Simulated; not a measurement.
# Charge state 0 of V_H (site 1) in BeH2 (Ibam)

Wanted: the geometry of V_H (site 1) at charge 0 in BeH2 (Ibam), and the states that it brings. We take a cell of 72 host atoms with 1 H taken out.

Program: an electronic-structure code. Level of theory: plane-wave PAW DFT, PBEsol; relaxation and single points of a defect supercell. Results are calculated unless marked as measured.

**1. The starting structure**

The cell holds 71 atoms: 24 Be and 47 H. Its edges and angles: a = 11.555 Å, b = 8.530 Å, c = 9.625 Å, α = 78.8°, β = 46.4°, γ = 54.8°. It derives from BeH2 (space group Ibam). Nearest the centre at fractional (0.751, 0.403, 0.338): Be12 at 1.43 Å, Be4 at 1.44 Å, H32 at 2.13 Å, H39 at 2.32 Å, H52 at 2.33 Å, H48 at 2.38 Å, H68 at 2.41 Å, H60 at 2.48 Å.

Known beforehand: the electronic dielectric constant, (3.63, 3.74, 3.59), and the static one, (4.37, 5.16, 5.26), from a response run on this crystal (DFPT, PBEsol) at that run's own cell.

The cell's shortest repeat is 8.0 Å.

The total moment is held at 1 μB.

**2. Geometry, PBEsol**

Each atom starts 0.05 Å or so off its site in a random direction. Forces are taken at one point at (¼, ¼, ¼). The electron count is odd, so at least one spin is unpaired; this run locks the moment at 1 μB.

Contents of q0_M1.relax/input.yaml:

```yaml
crystal:
  lattice:
    - [0.0, 8.75735955, 7.53777216]
    - [3.99332615, 0.0, 7.53777216]
    - [3.99332615, 8.75735955, 0.0]
  atoms:
    - { symbol: Be, position: [0.125, 0.625, 0.375] }
    - { symbol: Be, position: [0.375, 0.875, 0.625] }
    - { symbol: Be, position: [0.625, 0.125, 0.875] }
    - { symbol: Be, position: [0.875, 0.375, 0.125] }
    - { symbol: Be, position: [0.125, 0.625, 0.875] }
    - { symbol: Be, position: [0.375, 0.875, 0.125] }
    - { symbol: Be, position: [0.625, 0.125, 0.375] }
    - { symbol: Be, position: [0.875, 0.375, 0.625] }
    - { symbol: Be, position: [0.02468412, 0.47531588, 0.64340939] }
    - { symbol: Be, position: [0.27468412, 0.72531588, 0.89340939] }
    - { symbol: Be, position: [0.52468412, 0.97531588, 0.14340939] }
    - { symbol: Be, position: [0.77468412, 0.22531588, 0.39340939] }
    - { symbol: Be, position: [0.14340939, 0.35659061, 0.02468412] }
    - { symbol: Be, position: [0.39340939, 0.60659061, 0.27468412] }
    - { symbol: Be, position: [0.64340939, 0.85659061, 0.52468412] }
    - { symbol: Be, position: [0.89340939, 0.10659061, 0.77468412] }
    - { symbol: Be, position: [0.10659061, 0.89340939, 0.22531588] }
    - { symbol: Be, position: [0.35659061, 0.14340939, 0.47531588] }
    - { symbol: Be, position: [0.60659061, 0.39340939, 0.72531588] }
    - { symbol: Be, position: [0.85659061, 0.64340939, 0.97531588] }
    - { symbol: Be, position: [0.22531588, 0.77468412, 0.60659061] }
    - { symbol: Be, position: [0.47531588, 0.02468412, 0.85659061] }
    - { symbol: Be, position: [0.72531588, 0.27468412, 0.10659061] }
    - { symbol: Be, position: [0.97531588, 0.52468412, 0.35659061] }
    - { symbol: H, position: [0.16190418, 0.99209117, 0.24854513] }
    - { symbol: H, position: [0.41190418, 0.24209117, 0.49854513] }
    - { symbol: H, position: [0.66190418, 0.49209117, 0.74854513] }
    - { symbol: H, position: [0.91190418, 0.74209117, 0.99854513] }
    - { symbol: H, position: [0.00790883, 0.83809582, 0.40254049] }
    - { symbol: H, position: [0.25790883, 0.08809582, 0.65254049] }
    - { symbol: H, position: [0.50790883, 0.33809582, 0.90254049] }
    - { symbol: H, position: [0.75790883, 0.58809582, 0.15254049] }
    - { symbol: H, position: [0.24854513, 0.59745951, 0.66190418] }
    - { symbol: H, position: [0.49854513, 0.84745951, 0.91190418] }
    - { symbol: H, position: [0.74854513, 0.09745951, 0.16190418] }
    - { symbol: H, position: [0.99854513, 0.34745951, 0.41190418] }
    - { symbol: H, position: [0.09745951, 0.74854513, 0.99209117] }
    - { symbol: H, position: [0.34745951, 0.99854513, 0.24209117] }
    - { symbol: H, position: [0.59745951, 0.24854513, 0.49209117] }
    - { symbol: H, position: [0.84745951, 0.49854513, 0.74209117] }
    - { symbol: H, position: [0.21958051, 0.78041949, 0.46069034] }
    - { symbol: H, position: [0.46958051, 0.03041949, 0.71069034] }
    - { symbol: H, position: [0.71958051, 0.28041949, 0.96069034] }
    - { symbol: H, position: [0.96958051, 0.53041949, 0.21069034] }
    - { symbol: H, position: [0.21069034, 0.28930966, 0.46958051] }
    - { symbol: H, position: [0.46069034, 0.53930966, 0.71958051] }
    - { symbol: H, position: [0.71069034, 0.78930966, 0.96958051] }
    - { symbol: H, position: [0.96069034, 0.03930966, 0.21958051] }
    - { symbol: H, position: [0.03041949, 0.46958051, 0.78930966] }
    - { symbol: H, position: [0.28041949, 0.71958051, 0.03930966] }
    - { symbol: H, position: [0.53041949, 0.96958051, 0.28930966] }
    - { symbol: H, position: [0.78041949, 0.21958051, 0.53930966] }
    - { symbol: H, position: [0.03930966, 0.96069034, 0.78041949] }
    - { symbol: H, position: [0.28930966, 0.21069034, 0.03041949] }
    - { symbol: H, position: [0.53930966, 0.46069034, 0.28041949] }
    - { symbol: H, position: [0.78930966, 0.71069034, 0.53041949] }
    - { symbol: H, position: [0.15254049, 0.50145487, 0.25790883] }
    - { symbol: H, position: [0.40254049, 0.75145487, 0.50790883] }
    - { symbol: H, position: [0.65254049, 0.00145487, 0.75790883] }
    - { symbol: H, position: [0.90254049, 0.25145487, 0.00790883] }
    - { symbol: H, position: [0.00145487, 0.65254049, 0.58809582] }
    - { symbol: H, position: [0.25145487, 0.90254049, 0.83809582] }
    - { symbol: H, position: [0.50145487, 0.15254049, 0.08809582] }
    - { symbol: H, position: [0.75145487, 0.40254049, 0.33809582] }
    - { symbol: H, position: [0.24209117, 0.41190418, 0.84745951] }
    - { symbol: H, position: [0.49209117, 0.66190418, 0.09745951] }
    - { symbol: H, position: [0.74209117, 0.91190418, 0.34745951] }
    - { symbol: H, position: [0.99209117, 0.16190418, 0.59745951] }
    - { symbol: H, position: [0.08809582, 0.25790883, 0.00145487] }
    - { symbol: H, position: [0.33809582, 0.50790883, 0.25145487] }
    - { symbol: H, position: [0.58809582, 0.75790883, 0.50145487] }
    - { symbol: H, position: [0.83809582, 0.00790883, 0.75145487] }
  supercell: [1, 1, 1]
  defects: [{ vacancy: 63 }]
basis:
  ecutwfc: 420
  xc_grid: 2
hamiltonian:
  xc: pbesol
kpoints:
  mp_grid: { grid: [1, 1, 1], shift: [0.25, 0.25, 0.25] }
magnetization:
  spin_polarized: true
  initial_magnetization: 1
  spin_locking: { lock_magnetization: hard }
scf:
  occupations: { method: fixed }
  max_iter: 100
output:
  forces: true
  charged_corrections: { epsilon: [3.63, 3.74, 3.59], static_epsilon: [4.37, 5.16, 5.26] }
relax:
  f_tol: 0.02
  max_steps: 80
  random_displacement: { amplitude: 0.05, seed: 8480 }
checkpoint:
  write: "../q0_M1.relax.run"
  compress: false
  write_wavefunctions: true
  write_every: 100000
```

Command:

```sh
dft run input.yaml --threads 4 --pin off --max-ram 7536MiB --backend cpu --events-out ev --progress --plain --runs-dir out
```

Numbers of over 12 decimals in the logs are rounded to 6 here.

Log:

```text
[... repeated set-up lines and file paths are left out, and long positions are rounded to six places ...]
Engine: dft, x86_64-unknown-linux-gnu
Pseudopotentials: kind: paw
Pseudopotential: Be, paw, valence charge 2, recommended cutoff 420 eV (normal), Be.paw
Pseudopotential: H, paw, valence charge 1, recommended cutoff 420 eV (normal), H.paw
Functional definition: PBEsol
  exchange = pbesol_x
  correlation = pbesol_c
Crystal: 71 atoms, lattice volume = 527.207 Å³
Basis set: ecut = 420 eV, 10305 PW (Γ), exchange–correlation on 160×120×144 points (8 copies of the dense FFT grid, shifted against one another)
Bands: 119, of which v1, the nominal top of the filled ones, is band 48 counted from 1 (47 counted from 0)
Symmetry: 1 space group operations
k-points: 1
Non-local potential: Be, projectors of the file, l = 0: 2, l = 1: 2, l = 2: 1
Non-local potential: H, projectors of the file, l = 0: 2, l = 1: 1
PAW form: soft (Blöchl's): semilocal exchange-correlation on the pseudo side does not see the compensation charge
PAW frozen core: Be, regenerated for the run's functional, and the local potential with it (the file was generated under x = pbe(κ = 0.804, μ = 0.219515), c = pbe(β = 0.066725))
PAW one-centre angular grid: Be, 110 points (default); XC on 64 Gauss nodes
PAW one-centre angular grid: H, 110 points (default); XC on 64 Gauss nodes
Initial density: superposition of atomic densities (chi_scale 0.1, normalization cell, long waves kept (reshape's long-wave potential 0.03 eV rms))
Starting moments: Σ|m| = 1 μB on 71 of 71 sites
Initial wavefunctions: pseudopotential atomic-orbital guess
Functional: x = pbesol(κ = 0.804, μ = 0.123457), c = pbesol(β = 0.046)
SCF iter   1: F=—  HF=-2915.265092 eV  |F-HF|=—  |Δ(HF+E_count)|=         —  Δρ=4.38e-2 (↑4.24e-2 ↓4.38e-2)  dr2=3.35e1  dr2_m=8.82e-2  M=1.000 μB ∫|m|=1.014 μB  β_m=0.30  ethr=3.10e-3  ⟨swp⟩=5.0  Hψ=990  notcnv=0  defer=134
preconditioner: auto → Resta (q_TF=auto, 2.050 Å⁻¹)  ε∞=2.6  [insulator: Δε(μ)=2.095 eV  Ē_g=12.496 eV  n_scr=78 (ndim 8)  ℏωp=15.8 eV  f_vac=0.000  ε∞_Penn≈2.6]
spin=Collinear: Resta preconditioning applied to the charge; magnetization (m = ρ↑ − ρ↓) channel mixes plain (no charge-response kernel on spin).
SCF iter   2: F=—  HF=-2909.422614 eV  |F-HF|=—  |Δ(HF+E_count)|=    5.84e0  Δρ=3.04e-2 (↑2.93e-2 ↓3.04e-2)  dr2=1.68e1  dr2_m=5.11e-2  M=1.000 μB ∫|m|=1.014 μB  β_m=0.65  ethr=3.10e-3  ⟨swp⟩=3.0  Hψ=351  notcnv=0  defer=138
SCF iter   3: F=—  HF=-2903.801773 eV  |F-HF|=—  |Δ(HF+E_count)|=    5.62e0  Δρ=2.16e-3 (↑2.16e-3 ↓2.06e-3)  dr2=5.90e-2  dr2_m=4.80e-4  M=1.000 μB ∫|m|=1.054 μB  β_m=0.82  ethr=3.10e-3  ⟨swp⟩=2.0  Hψ=286  notcnv=0  defer=133
SCF iter   4: F=—  HF=-2903.843558 eV  |F-HF|=—  |Δ(HF+E_count)|=   4.18e-2  Δρ=4.32e-4 (↑4.32e-4 ↓4.11e-4)  dr2=4.58e-3  dr2_m=2.90e-5  M=1.000 μB ∫|m|=1.060 μB  β_m=0.91  ethr=6.22e-5  ⟨swp⟩=3.0  Hψ=353  notcnv=0  defer=139
SCF iter   5: F=—  HF=-2903.848674 eV  |F-HF|=—  |Δ(HF+E_count)|=   5.12e-3  Δρ=6.42e-5 (↑6.10e-5 ↓6.42e-5)  dr2=1.12e-4  dr2_m=8.68e-7  M=1.000 μB ∫|m|=1.062 μB  β_m=0.93  ethr=4.82e-6  ⟨swp⟩=2.0  Hψ=205  notcnv=0  defer=139
SCF iter   6: F=—  HF=-2903.848792 eV  |F-HF|=—  |Δ(HF+E_count)|=   1.17e-4  Δρ=1.61e-5 (↑1.61e-5 ↓1.60e-5)  dr2=7.87e-6  dr2_m=5.30e-8  M=1.000 μB ∫|m|=1.062 μB  β_m=0.95  ethr=1.18e-7  ⟨swp⟩=2.0  Hψ=202  notcnv=0  defer=139
SCF iter   7: F=-2903.848801 eV  HF=-2903.848800 eV  |F-HF|=1.81e-7  |Δ(HF+E_count)|=   8.95e-6  Δρ=2.57e-6 (↑2.51e-6 ↓2.57e-6)  dr2=1.45e-7  dr2_m=1.74e-9  M=1.000 μB ∫|m|=1.062 μB  ethr=8.28e-9  ⟨swp⟩=3.0  Hψ=436  notcnv=0
SCF 1 converged in 7 iterations: F = -2903.848801 eV  dr2 = 1.45e-7
  greatest PAW one-centre occupation: 0.394 electrons in one spin orbital (limit 2), on the Be atom at site 11 (counted from 0), in its partial waves of l = 0
relax step   1: F+E_penalty+E_count = -2903.84880068 eV  Δ(F+E_penalty+E_count) = +0.000e0 eV  max|allowed force component| = 1.106e0 eV/Å  Δτ_max = 0.0000 Å  (7 SCF iters, dr2 threshold 1.00e-5 eV, accepted)
[... the SCF cycles and remarks between the steps are left out from here to the last step ...]
relax step   2: F+E_penalty+E_count = -2904.54244611 eV  Δ(F+E_penalty+E_count) = -6.936e-1 eV  max|allowed force component| = 4.793e-1 eV/Å  Δτ_max = 0.0765 Å  (5 SCF iters, dr2 threshold 7.65e-5 eV, accepted)
relax step   3: F+E_penalty+E_count = -2904.70372166 eV  Δ(F+E_penalty+E_count) = -1.613e-1 eV  max|allowed force component| = 2.647e-2 eV/Å  Δτ_max = 0.1644 Å  (6 SCF iters, dr2 threshold 1.44e-5 eV, accepted)
relax step   4: F+E_penalty+E_count = -2904.70609127 eV  Δ(F+E_penalty+E_count) = -2.370e-3 eV  max|allowed force component| = 1.923e-2 eV/Å  Δτ_max = 0.0427 Å  (6 SCF iters, accepted)
SCF iter   1: F=—  HF=-2904.706946 eV  |F-HF|=—  |Δ(HF+E_count)|=         —  Δρ=3.04e-4 (↑2.82e-4 ↓3.04e-4)  dr2=1.16e-3  dr2_m=1.01e-5  M=1.000 μB ∫|m|=1.065 μB  β_m=0.30  ethr=1.37e-5  ⟨swp⟩=5.0  Hψ=429  notcnv=0  defer=139
SCF iter   2: F=—  HF=-2904.706819 eV  |F-HF|=—  |Δ(HF+E_count)|=   1.26e-4  Δρ=2.16e-4 (↑2.00e-4 ↓2.16e-4)  dr2=5.74e-4  dr2_m=6.09e-6  M=1.000 μB ∫|m|=1.065 μB  β_m=0.65  ethr=1.23e-6  ⟨swp⟩=1.0  Hψ=254  notcnv=0  defer=139
SCF iter   3: F=—  HF=-2904.706698 eV  |F-HF|=—  |Δ(HF+E_count)|=   1.21e-4  Δρ=1.06e-5 (↑1.06e-5 ↓7.89e-6)  dr2=1.49e-6  dr2_m=1.43e-7  M=1.000 μB ∫|m|=1.066 μB  β_m=0.74  ethr=6.04e-7  ⟨swp⟩=2.5  Hψ=187  notcnv=0  defer=132
SCF iter   4: F=—  HF=-2904.706704 eV  |F-HF|=—  |Δ(HF+E_count)|=   5.56e-6  Δρ=3.05e-6 (↑3.05e-6 ↓2.30e-6)  dr2=1.10e-7  dr2_m=1.37e-8  M=1.000 μB ∫|m|=1.066 μB  β_m=0.87  ethr=1.05e-10  ⟨swp⟩=4.0  Hψ=516  notcnv=0
SCF iter   5: F=-2904.706704 eV  HF=-2904.706704 eV  |F-HF|=2.64e-9  |Δ(HF+E_count)|=   8.05e-8  Δρ=4.31e-7 (↑3.39e-7 ↓4.31e-7)  dr2=2.71e-9  dr2_m=2.92e-10  M=1.000 μB ∫|m|=1.066 μB  ethr=1.05e-10  ⟨swp⟩=3.0  Hψ=436  notcnv=0
SCF 5 converged in 5 iterations: F = -2904.706704 eV  dr2 = 2.71e-9
relax step   5: F+E_penalty+E_count = -2904.70670363 eV  Δ(F+E_penalty+E_count) = -6.124e-4 eV  max|allowed force component| = 4.372e-3 eV/Å  Δτ_max = 0.0154 Å  (5 SCF iters, accepted)
NSCF: frozen V_eff on 1 k-points
the band table was solved once a step of the walk had ended and its energy, with any forces and stress, was formed, with the checks that follow a solve (1585 applications of the Hamiltonian). They found nothing against the state; [...]
SCF converged after 5 iterations
Magnetization: 1.0000 μB (48.0000 up, 47.0000 down)
Absolute magnetization: 1.0659 μB (∫|ρ↑−ρ↓|, with the PAW one-centre terms)
Spin contamination: 0.0025 ħ² per cell (⟨S²⟩ above its minimum at these occupations)
Per-site moments (μB) at R_I (Å): [(0.00132136, 0.591391), (0.00016905, 0.591275), (0.000154622, 0.591112), [... 68 left out ...]
Free energy (F): -2904.706704 eV
Harris-Foulkes:  -2904.706704 eV  (|F-HF|=2.64e-9)
Internal energy: -2904.706704 eV  (E = F + TS)
E sigma→0 (E₀):  -2904.706704 eV
Fermi energy:    1.217243 (↑ 1.217243, ↓ -1.221198) eV
--- Per-component energies (eV) ---
  E_band       = -329.889623
  E_kinetic    = 1118.981030
  E_local      = -1008.622617  (includes V_loc(G=0)·N_el)
  E_nonlocal   = 183.165622
  E_hartree    = 231.148257
  E_xc         = -872.356963
  E_vxc        = -1022.133780  (∫ρ·V_xc dr)
  E_paw        = -1397.708696  (= ΣΔE_a)
  E_vpaw       = -63.515404  (= ΣTr[D̂ρ^β])
  E_aug_tail   = -0.060858  (compensation charges beyond the density's cutoff)
  E_ewald      = -1159.481231
  E_core_change = 0.228752  (= ΣΔE_core)
  E_smearing   = -0.000000  (= −TS)
  E_closure    = -0.000000  (closes the sum)
  Σ components = -2904.706704   (vs F -2904.706704, Δ=0.00e0)
--- Forces (eV/Å), atoms counted from 1 ---
  atom   1  Be    -0.00221042    -0.00073583    -0.00018593
  atom   2  Be    -0.00065342     0.00159544    -0.00044600
  [... 1 atom left out ...]
  atom   4  Be    -0.00298676    -0.00119463     0.00069940
  [... 7 atoms left out ...]
  atom  12  Be    -0.00370742    -0.00158781    -0.00094309
  [... 19 atoms left out ...]
  atom  32  H     -0.00163078     0.00075382    -0.00437247
  [... 6 atoms left out ...]
  atom  39  H      0.00054623     0.00078634    -0.00077782
  [... 6 atoms left out ...]
  atom  46  H      0.00000100    -0.00018577     0.00060451
  [... 1 atom left out ...]
  atom  48  H      0.00293889     0.00023074     0.00053978
  [... 3 atoms left out ...]
  atom  52  H      0.00342143     0.00028445     0.00258935
  [... 7 atoms left out ...]
  atom  60  H      0.00033130     0.00036768     0.00363908
  [... 7 atoms left out ...]
  atom  68  H      0.00319912    -0.00130330    -0.00041691
  [... 1 atom left out ...]
  atom  70  H      0.00163877    -0.00140091     0.00049924
  [... 1 atom left out ...]
  max |Σ_I F_I| component: 1.35e-5 eV/Å
--- Band table (eV) ---
  k-point 0 ↑: bands = ["-7.9614", "-6.8721", "-6.7053", "-6.6100", [... 111 left out ...] "12.1336", "12.3308", "12.4745", "12.5596"]
  k-point 0 ↓: bands = ["-7.9342", "-6.8516", "-6.6826", "-6.5845", [... 111 left out ...] "12.1937", "12.3885", "12.5236", "12.6075"]
--- Relaxed structure (5 steps of the walk, 5 accepted, 0 SCFs on fresh bases) ---
  F+E_penalty+E_count = -2904.70670363 eV   max|allowed force component| = 4.372e-3 eV/Å
  atoms:
    - { symbol: Be, position: [0.124266, 0.625383, 0.374622] }
    - { symbol: Be, position: [0.374506, 0.874127, 0.623646] }
    [... 1 atom left out ...]
    - { symbol: Be, position: [0.876527, 0.371151, 0.116589] }
    [... 7 atoms left out ...]
    - { symbol: Be, position: [0.778690, 0.221784, 0.385341] }
    [... 19 atoms left out ...]
    - { symbol: H, position: [0.756696, 0.587379, 0.158671] }
    [... 6 atoms left out ...]
    - { symbol: H, position: [0.599808, 0.243784, 0.495539] }
    [... 6 atoms left out ...]
    - { symbol: H, position: [0.464632, 0.543170, 0.711262] }
    [... 1 atom left out ...]
    - { symbol: H, position: [0.968638, 0.039252, 0.209070] }
    [... 3 atoms left out ...]
    - { symbol: H, position: [0.792061, 0.236214, 0.519266] }
    [... 7 atoms left out ...]
    - { symbol: H, position: [0.904188, 0.257720, -0.008344] }
    [... 7 atoms left out ...]
    - { symbol: H, position: [0.085358, 0.252464, 0.008192] }
    [... 1 atom left out ...]
    - { symbol: H, position: [0.588029, 0.755443, 0.500523] }
    [... 1 atom left out ...]
```

Elapsed: 21 s, on 4 threads of Intel Xeon 6975P-C (Granite Rapids), shared host; peak memory 1.1 GiB; 79 s of CPU time.

Relaxation path:

| step | energy less that of the first step (eV) | largest force component (eV/Å) |
| --- | --- | --- |
| 1 | 0.0000 | 1.1061 |
| 2 | -0.6936 | 0.4793 |
| 3 | -0.8549 | 0.0265 |
| 4 | -0.8573 | 0.0192 |
| 5 | -0.8579 | 0.0044 |

The atoms that moved most (Å, from the sites as typed, ahead of the random displacement, the mean shift of all atoms taken out):

| atom | dx | dy | dz | length |
| --- | --- | --- | --- | --- |
| H52 | -0.010 | -0.069 | 0.217 | 0.228 |
| H60 | -0.036 | -0.124 | 0.063 | 0.143 |
| H31 | -0.067 | -0.084 | 0.008 | 0.108 |
| H43 | 0.016 | 0.011 | -0.080 | 0.082 |
| H48 | -0.038 | -0.018 | 0.063 | 0.076 |
| Be4 | -0.045 | -0.056 | -0.014 | 0.073 |
| H46 | -0.014 | -0.034 | 0.062 | 0.072 |
| H68 | 0.009 | 0.039 | -0.058 | 0.071 |

The largest force component ends at 0.0044 eV/Å, within the tolerance of 0.02 eV/Å. The energy fell by 0.86 eV, counted from the randomly displaced start.

Neighbours of the ideal centre at the end:

| atom | distance (Å) |
| --- | --- |
| Be12 | 1.431 |
| Be4 | 1.494 |
| H32 | 2.093 |
| H52 | 2.162 |
| H39 | 2.340 |
| H68 | 2.365 |
| H48 | 2.382 |
| H46 | 2.449 |
| H70 | 2.505 |

(Part 1 of 2 ends here.)

[Logs are printed without paths, hosts, clocks, repeated set-up lines and the standing remarks that a program may print on its own settings, such as how far it seeks lower states.]

[Hosts, paths, dates, database ids (printed as entryN), source tags and the programs' standing remarks are cut or masked in the printed files.]

[A defect's name tells the site on which it was built; relaxed atoms can leave that site.]

[For some hosts the program warned that the k-mesh of the response run may be too coarse for force constants and the static dielectric constant; such warnings are not shown here.]
